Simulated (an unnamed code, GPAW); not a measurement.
# Au3SeI (model structure): convergence and level of theory in optics, part 2 of 2

Settings are changed, step by step, from a base run on Au3SeI (model structure). The cell was made here by substitution or stacking, whether or not such a phase is known. It was built so: All Ag replaced by Au and S replaced by Se in the Pm-3m structure of Ag3SI. The cell is first relaxed with the unnamed code.

GPAW 26.7.0; DFT, PBE, plane-wave PAW (GPAW data sets), scalar-relativistic, RPA, optical limit.

So far. Step 3 (Ground state): There are states at the Fermi level within the smearing, so the occupations stay smeared and the carriers get a Drude term.

## (8) A changed input

In this try the input is made faulty on purpose, to show what that does.

This step: DFT, PBE, plane-wave PAW (GPAW data sets), scalar-relativistic, linear-response TDDFT with the alda2 kernel, optical limit (GPAW 26.7.0).

The input, df.py:

```python
from gpaw.response.df import DielectricFunction

df = DielectricFunction('full.gpw', frequencies={'type': 'nonlinear', 'domega0': 0.03, 'omega2': 8},
                        ecut=30,
                        eta=0.2,
                        nbands=66,
                        rate=0.05,
                        txt='df.txt')
for direction in ['x']:
    df.get_dielectric_function(xc='ALDA2', direction=direction, filename=f'df_{direction}.csv')
```

Started as:

```sh
$ OMP_NUM_THREADS=1 python df.py
```

Numbers of over 12 decimals in the logs are rounded to 6 here.

What it wrote:

```text
Using integrator: PointIntegrator
NonLinearFrequencyDescriptor(from 0.000 to 40.815 eV, 438 points)
Nonperiodic BCs:  [False False False]
Using integrator: PointIntegrator
NonLinearFrequencyDescriptor(from 0.000 to 40.815 eV, 438 points)
Nonperiodic BCs:  [False False False]
Using integrator: PointIntegrator

Calculating chi0 body with:
    Ground state adapter containing:
    Number of spins: 1
    Number of kpoints: 216
    Number of irreducible kpoints: 20
    Number of completely occupied states: 20
    Number of partially occupied states: 26

    Linear response parametrization:
    q_c: [0.0, 0.0, 0.0]
    Number of frequency points: 438
    Planewave cutoff: 30.0
    Number of bands: 66
    Number of planewaves: 57
    Broadening (eta): 0.2

Integrating chi0 body.

Symmetries of q_c:
    Direct symmetries (Uq -> q): 48
    Indirect symmetries (TUq -> q): 0
In total 48 allowed symmetries.

20 groups of equivalent kpoints. 90.740741% reduction.

Integral kind: spectral function

Calculating chi0 optical extensions with:
    Ground state adapter containing:
    Number of spins: 1
    Number of kpoints: 216
    Number of irreducible kpoints: 20
    Number of completely occupied states: 20
    Number of partially occupied states: 26

    Linear response parametrization:
    Number of frequency points: 438
    Planewave cutoff: 30.0
    Number of bands: 66
    Number of planewaves: 57
    Broadening (eta): 0.2
Integrating chi0 head and wings.

Symmetries of q_c:
    Direct symmetries (Uq -> q): 48
    Indirect symmetries (TUq -> q): 0
In total 48 allowed symmetries.

20 groups of equivalent kpoints. 90.740741% reduction.

Integral kind: spectral function wings

Calculating drude chi0 with:
    Number of frequency points:438
    Plasma frequency decay rate: 0.05 eV

    Ground state adapter containing:
    Number of spins: 1
    Number of kpoints: 216
    Number of irreducible kpoints: 20
    Number of completely occupied states: 20
    Number of partially occupied states: 26

Symmetries of q_c:
    Direct symmetries (Uq -> q): 48
    Indirect symmetries (TUq -> q): 0
In total 48 allowed symmetries.

20 groups of equivalent kpoints. 90.740741% reduction.

Integral kind: intraband
Plasma frequency:
[[1.28+0.j 0.  -0.j 0.  +0.j]
 [0.  -0.j 1.28+0.j 0.  +0.j]
 [0.  +0.j 0.  +0.j 1.28+0.j]]

--- standard output ---
[traceback left out]
AssertionError
```

The run ended with an error.

The fault put into the input: a kernel that the program lacks.

The cure is a kernel that the program knows, such as RPA or ALDA.

## (9) Local-field cutoff, 20 eV

The size of the dielectric matrix is changed.

This step: DFT, PBE, plane-wave PAW (GPAW data sets), scalar-relativistic, RPA, optical limit (GPAW 26.7.0).

The input, df.py:

```python
from gpaw.response.df import DielectricFunction

df = DielectricFunction('full.gpw', frequencies={'type': 'nonlinear', 'domega0': 0.03, 'omega2': 8},
                        ecut=20,
                        eta=0.2,
                        nbands=66,
                        rate=0.05,
                        txt='df.txt')
for direction in ['x']:
    df.get_dielectric_function(xc='RPA', direction=direction, filename=f'df_{direction}.csv')
```

Started as:

```sh
$ OMP_NUM_THREADS=1 python df.py
```

What it wrote:

```text
Using integrator: PointIntegrator
NonLinearFrequencyDescriptor(from 0.000 to 40.815 eV, 438 points)
Nonperiodic BCs:  [False False False]
Using integrator: PointIntegrator
NonLinearFrequencyDescriptor(from 0.000 to 40.815 eV, 438 points)
Nonperiodic BCs:  [False False False]
Using integrator: PointIntegrator

Calculating chi0 body with:
    Ground state adapter containing:
    Number of spins: 1
    Number of kpoints: 216
    Number of irreducible kpoints: 20
    Number of completely occupied states: 20
    Number of partially occupied states: 26

[...]
Integral kind: spectral function wings

Calculating drude chi0 with:
    Number of frequency points:438
    Plasma frequency decay rate: 0.05 eV

    Ground state adapter containing:
    Number of spins: 1
    Number of kpoints: 216
    Number of irreducible kpoints: 20
    Number of completely occupied states: 20
    Number of partially occupied states: 26

Symmetries of q_c:
    Direct symmetries (Uq -> q): 48
    Indirect symmetries (TUq -> q): 0
In total 48 allowed symmetries.

20 groups of equivalent kpoints. 90.740741% reduction.

Integral kind: intraband
Plasma frequency:
[[1.28+0.j 0.  +0.j 0.  +0.j]
 [0.  +0.j 1.28+0.j 0.  +0.j]
 [0.  +0.j 0.  +0.j 1.28+0.j]]
```

The local-field cutoff is low, so local fields may not be converged.

The runs together. The Im ε by photon energy; read off at these points:

| photon energy (eV) | base run | local-field cutoff, 20 eV |
| --- | --- | --- |
| 0.500 | 10.4 | 10.4 |
| 0.750 | 9.60 | 9.60 |
| 1.000 | 12.1 | 12.1 |
| 1.077 | 12.9 | 12.9 |
| 1.250 | 10.7 | 10.7 |
| 1.500 | 11.1 | 11.1 |
| 1.750 | 12.4 | 12.4 |
| 1.840 | 12.7 | 12.7 |
| 1.876 | 12.7 | 12.7 |
| 2.000 | 12.6 | 12.5 |
| 2.250 | 12.4 | 12.3 |
| 2.500 | 11.6 | 11.3 |
| 2.750 | 7.82 | 7.69 |
| 3.000 | 7.58 | 7.61 |
| 3.250 | 8.96 | 9.04 |
| 3.500 | 7.40 | 7.44 |
| 3.750 | 6.97 | 7.00 |
| 4.000 | 7.14 | 7.15 |
| 4.250 | 7.50 | 7.54 |
| 4.500 | 6.05 | 6.14 |
| 4.750 | 6.18 | 6.35 |
| 5.000 | 5.38 | 5.53 |
| 5.250 | 6.39 | 6.68 |
| 5.367 | 6.81 | 7.10 |
| 5.500 | 6.59 | 6.83 |
| 5.750 | 5.66 | 5.90 |
| 6.000 | 5.20 | 5.33 |
| 6.250 | 5.29 | 5.38 |
| 6.500 | 5.26 | 5.32 |
| 6.750 | 4.77 | 4.80 |
| 7.000 | 3.97 | 3.98 |
| 7.250 | 3.43 | 3.51 |
| 7.500 | 2.89 | 3.02 |
| 7.750 | 2.53 | 2.66 |
| 8.000 | 2.26 | 2.34 |
| 8.250 | 1.98 | 2.04 |
| 8.500 | 1.77 | 1.83 |
| 8.750 | 1.55 | 1.60 |
| 9.000 | 1.47 | 1.52 |
| 9.250 | 1.49 | 1.55 |
| 9.500 | 1.40 | 1.45 |
| 9.750 | 1.32 | 1.37 |
| 10.000 | 1.51 | 1.57 |
| 10.250 | 1.68 | 1.75 |
| 10.500 | 1.56 | 1.64 |
| 10.750 | 1.42 | 1.49 |
| 11.000 | 1.33 | 1.37 |
| 11.250 | 1.21 | 1.27 |
| 11.500 | 1.24 | 1.31 |
| 11.750 | 1.19 | 1.24 |
| 12.000 | 1.02 | 1.06 |
| 12.250 | 0.972 | 1.02 |
| 12.500 | 0.989 | 1.04 |
| 12.750 | 0.943 | 0.996 |
| 13.000 | 1.09 | 1.14 |
| 13.250 | 1.05 | 1.09 |
| 13.500 | 1.04 | 1.08 |
| 13.750 | 1.07 | 1.10 |
| 14.000 | 1.01 | 1.05 |
| 14.250 | 1.07 | 1.11 |
| 14.500 | 1.04 | 1.10 |
| 14.750 | 0.957 | 1.01 |

## (10) Outcome

In words: The carriers' damping of 0.05 eV is typed, not computed; it shapes the response at the lowest energies. Spin-orbit coupling is left out although heavy atoms are present. The cell grew by 19 % in the relaxation, which can come from the guessed start or, where layers or molecules are weakly bound, from the missing dispersion term; a larger cell lowers ε. In this version of GPAW the matrix elements of the optical limit are incomplete, which can lower ε − 1 by up to a tenth where first-row anions or d states rule, and shift it by more in d metals. GPAW's carrier term has the form −ωp²/(ω + i·rate)², which damps like twice the rate and fails at low energy, so the curves leave the lowest energies out. In the base run the sum runs over mesh points 0.21 Å⁻¹ apart with no interpolation, so peaks are partly noise of the mesh, and the Drude plasma energy, a sum over the Fermi surface, isn't converged.

[Machine, clock and banner lines and Python warnings are left out of the logs.]

[Logs are printed without paths, hosts, clocks, repeated set-up lines and the standing remarks that a program may print on its own settings, such as how far it seeks lower states.]

[Hosts, paths, dates, database ids (printed as entryN), source tags and the programs' standing remarks are cut or masked in the printed files.]
